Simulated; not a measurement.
# The self-interstitial Al_i (6-fold void) in AlH3 (Fd-3m) at charge +2, part 3 of 3

Aim: the structure, spin and electronic states of Al_i (6-fold void) in AlH3 (Fd-3m) with charge +2. The model is a cell of 64 host atoms with 1 Al put in.

Plane-wave PAW DFT, PBEsol and r2SCAN; relaxation and single points of a defect supercell at fixed charge in a uniform background.

So far. Step 3 (Single point): Under PBEsol at the first k-point of a 2×2×2 shifted mesh, the highest filled state is spin up, spread over 6 of 65 atoms, and the lowest empty one, 0.91 eV above it, is spin down, spread over 6 of 65 atoms.

## (4) Single point on the relaxed structure, r2SCAN

Level of this step: plane-wave PAW DFT, r2SCAN; single point of a charged defect supercell on the structure relaxed with PBEsol.

r2SCAN on the same structure is run to see how far the result rests on the functional, though not on the errors that semilocal functionals share; the sampling changes too, to one point at (¼, ¼, ¼), so differences hold both changes. This run also reports how far each state near the gap is spread, and the spin density at the nuclei.

The sampling is now one point at (¼, ¼, ¼).

Input file qp2_M1.r2scan/input.yaml:

```yaml
crystal:
  checkpoint: "../qp2_M1.relax.run"
  host: checkpoint
total_charge: 2
basis:
  ecutwfc: 500
  xc_grid: 2
hamiltonian:
  xc: r2scan
kpoints:
  mp_grid: { grid: [1, 1, 1], shift: [0.25, 0.25, 0.25] }
magnetization:
  spin_polarized: true
  initial_magnetization: 1
  spin_locking: { lock_magnetization: hard }
scf:
  occupations: { method: fermi_dirac, width: 0.01 }
  max_iter: 80
output:
  forces: true
  eigenvalues: true
  charged_corrections:
    epsilon: 3.61
    static_epsilon: 7.73
    defect_position: [0.25, 0.25, 0.25]
  eigenstates: { localisation: true }
  populations: true
  efg: {}
  band_densities: [{ bands: [v1, v1] }, { bands: [c1, c1] }]
  write_density: true
  write_potential: true
  volumetric_format: npy
checkpoint:
  write: "../qp2_M1.r2scan.run"
  compress: false
  write_wavefunctions: false
  write_every: 100000
```

Run with:

```
$ dft run input.yaml --threads 4 --pin off --max-ram 7536MiB --backend cpu --events-out ev --progress --plain --runs-dir out
```

Numbers of over 12 decimals in the logs are rounded to 6 here.

Log:

```text
[...]
Warning: This run holds its total moment fixed (magnetization.spin_locking.lock_magnetization: hard) and mixes its density by anderson or broyden (scf.mixing.algorithm, typed or taken by auto). [...]
[...]
Crystal: 65 atoms, lattice volume = 734.122 Å³
Basis set: ecut = 500 eV, 18805 PW (Γ), exchange–correlation on 144×144×144 points (8 copies of the dense FFT grid, shifted against one another)
Bands: 114, of which v1, the nominal top of the filled ones, is band 49 counted from 1 (48 counted from 0)
Symmetry: 1 space group operations
[...]
k-points: 1
[...]
Starting moments: Σ|m| = 1 μB on 65 of 65 sites
[...]
--- Löwdin populations: 65 sites ---
  site symbol       q [e]    m [muB]
     0     Al      2.1610     0.0033
     1     Al      2.1610     0.0033
[...]
19      H      1.2064    -0.0030
[...]
26      H      1.2065    -0.0029
[...]
33      H      1.2064    -0.0030
[...]
40      H      1.2362     0.0030
[...]
44      H      1.2308     0.0060
  [... 4 atoms left out ...]
    49      H      1.2363     0.0030
  [... 3 atoms left out ...]
    53      H      1.2306     0.0061
  [... 4 atoms left out ...]
    58      H      1.2362     0.0030
  [... 3 atoms left out ...]
    62      H      1.2308     0.0060
  [... 1 atom left out ...]
    64     Al      2.3051     0.8160
  spilling = 0.014874 (of n_electrons = 97.000000)
--- Band densities, each state counted as filled ---
  window                                       electrons  max residual (eV)  cut levels
  bands: [v1, v1]                    1.000000 + 1.000000             7.0e-5           0
  bands: [c1, c1]                    1.000000 + 1.000000             1.2e-4           2
[key lines of the parts left out:]
SCF converged after 13 iterations
Magnetization: 1.0000 μB (49.0000 up, 48.0000 down)
Free energy (F): -9956.632749 eV
Fermi energy:    0.975998 (↑ 1.821384, ↓ 0.497977) eV
```

Run time: 46 s. Hardware: 4 threads of Arm Neoverse V1, shared host; peak memory 1.8 GiB.

Under r2SCAN at one point at (¼, ¼, ¼) the largest force component on this structure is 0.16 eV/Å, so it isn't at rest in these settings.

Under r2SCAN at one point at (¼, ¼, ¼), the highest filled state is spin up, spread over 5 of 65 atoms, and the lowest empty one, 1.60 eV above it, is spin down, spread over 6 of 65 atoms.

The largest moments in the atoms' spheres: Al65 0.11, H54 0.02, H45 0.02, H63 0.02, H50 0.00, H41 0.00 μB.

Contact couplings A = (2/3) μ0 ge μB gN μN ρs / (2S h), for each element's most abundant magnetic isotope:

| atom | isotope | distance from the centre (Å) | contact spin density (e/Å³) | A (MHz) |
| --- | --- | --- | --- | --- |
| Al65 | 27Al | 1.60 | 12.6 | 2182.7 |
| Al6 | 27Al | 3.94 | 0.354 | 61.1 |
| Al9 | 27Al | 3.94 | 0.352 | 60.8 |
| Al3 | 27Al | 3.94 | 0.352 | 60.7 |
| H54 | 1H | 2.59 | 0.0569 | 37.7 |

Spin density in the ac plane at fractional y = 0.250, through the centre, with atoms of H within 0.45 Å of it.

Values in e/Å³, 13 rows by 16 columns, each cell a mean:
```
0.00 0.00 0.00 0.00 0.00 0.00 0.00 0.00 0.00 0.00 0.00 0.00 0.00 0.00 0.00 0.00
0.00 0.00 0.00 0.00 0.00 0.00 0.00 0.00 0.00 0.00 0.00 0.00 0.00 0.00 0.00 0.00
0.00 0.00 0.00 0.00 0.00 0.00 0.00 0.00 0.00 0.00 0.00 0.00 0.00 0.00 0.00 0.00
0.00 0.00 0.00 0.00 0.00 0.00 0.00 0.00 0.00 0.00 0.00 0.00 0.00 0.00 0.00 0.00
0.00 0.00 0.00 0.01 0.02 0.01 0.00 0.00 0.00 0.00 0.00 0.00 0.00 0.00 0.00 0.00
0.00 0.00 0.01 0.02 0.03 0.01 0.00 0.00 0.00 0.00 0.00 0.00 0.00 0.00 0.00 0.00
0.00 0.00 0.00 0.00 0.00 0.00 0.00 0.00 0.00 0.00 0.00 0.00 0.00 0.00 0.00 0.00
0.00 0.00 0.00 0.02 0.04 0.05 0.03 0.01 0.00 0.00 0.00 0.00 0.00 0.00 0.00 0.00
0.00 0.00 0.01 0.04 0.10 0.12 0.07 0.01 0.00 0.01 0.01 0.00 0.00 0.00 0.00 0.00
0.00 0.00 0.01 0.03 0.07 0.09 0.05 0.00 0.01 0.03 0.02 0.00 0.00 0.00 0.00 0.00
0.00 0.00 0.00 0.01 0.02 0.03 0.01 0.00 0.00 0.02 0.01 0.00 0.00 0.00 0.00 0.00
0.00 0.00 0.00 0.00 0.00 0.00 0.00 0.00 0.00 0.00 0.00 0.00 0.00 0.00 0.00 0.00
0.00 0.00 0.00 0.00 0.00 0.00 0.00 0.00 0.00 0.00 0.00 0.00 0.00 0.00 0.00 0.00
```
Columns run along a (9.0 Å), rows up along c (9.0 Å). Atoms in or near the plane, at fractional coordinates: H at (0.99, 0.99), H at (0.25, 0.93), H at (0.75, 0.45), H at (0.26, 0.54), H at (0.74, 0.05), H at (0.45, 0.75), H at (0.94, 0.25), H at (0.06, 0.74), H at (0.54, 0.26).

## (5) What came out

```yaml
charge: +2
total_moment: 1.00 μB, locked in the input
energy_gained_in_the_first_finished_relaxation_of_this_state_as_set_up: 1.97 eV, from the start as set up
largest_displacement_from_the_places_given_at_the_start_pbesol: 1.60 Å
neighbours_of_al65_pbesol: H 1.83, H 1.83, H 1.83, H 2.07, H 2.07, H 2.07 Å
highest_filled_state_at_the_first_k_point_pbesol_2x2x2_shifted_mesh: spin up, spread over 6 of 65 atoms
lowest_empty_state_at_the_first_k_point_pbesol_2x2x2_shifted_mesh: 0.91 eV above it, spin down, spread over 6 of 65 atoms
largest_contact_hyperfine_coupling_pbesol_2x2x2_shifted_mesh: 2023 MHz (27Al, Al65)
highest_filled_state_at_the_first_k_point_r2scan_one_point_at: spin up, spread over 5 of 65 atoms
lowest_empty_state_at_the_first_k_point_r2scan_one_point_at: 1.60 eV above it, spin down, spread over 6 of 65 atoms
```

At charge +2 the cell relaxes by 1.97 eV from its start (a figure that depends in part on that start) in its first finished relaxation; after the last one (PBEsol) atoms stand up to 1.60 Å from the places given at the start; at the first k-point (PBEsol, 2×2×2 shifted mesh) the highest filled state is spread over 6 of 65 atoms and the lowest empty one lies 0.91 eV above it. The energy fell by 1.965 eV from the randomly displaced start; against the sites as typed, Al65 ends farthest off, by 1.60 Å, once the mean shift is taken out. Al65 ends 1.60 Å from where it was put, so the defect's name tells the start alone. Limits (PBEsol results): PBEsol makes the gap too small and tends to spread out bound carriers.

[Logs are printed without paths, hosts, clocks, repeated set-up lines and the standing remarks that a program may print on its own settings, such as how far it seeks lower states.]

[Hosts, paths, dates, database ids (printed as entryN), source tags and the programs' standing remarks are cut or masked in the printed files.]

[A defect's name tells the site on which it was built; relaxed atoms can leave that site.]

[For some hosts the program warned that the k-mesh of the response run may be too coarse for force constants and the static dielectric constant; such warnings are not shown here.]
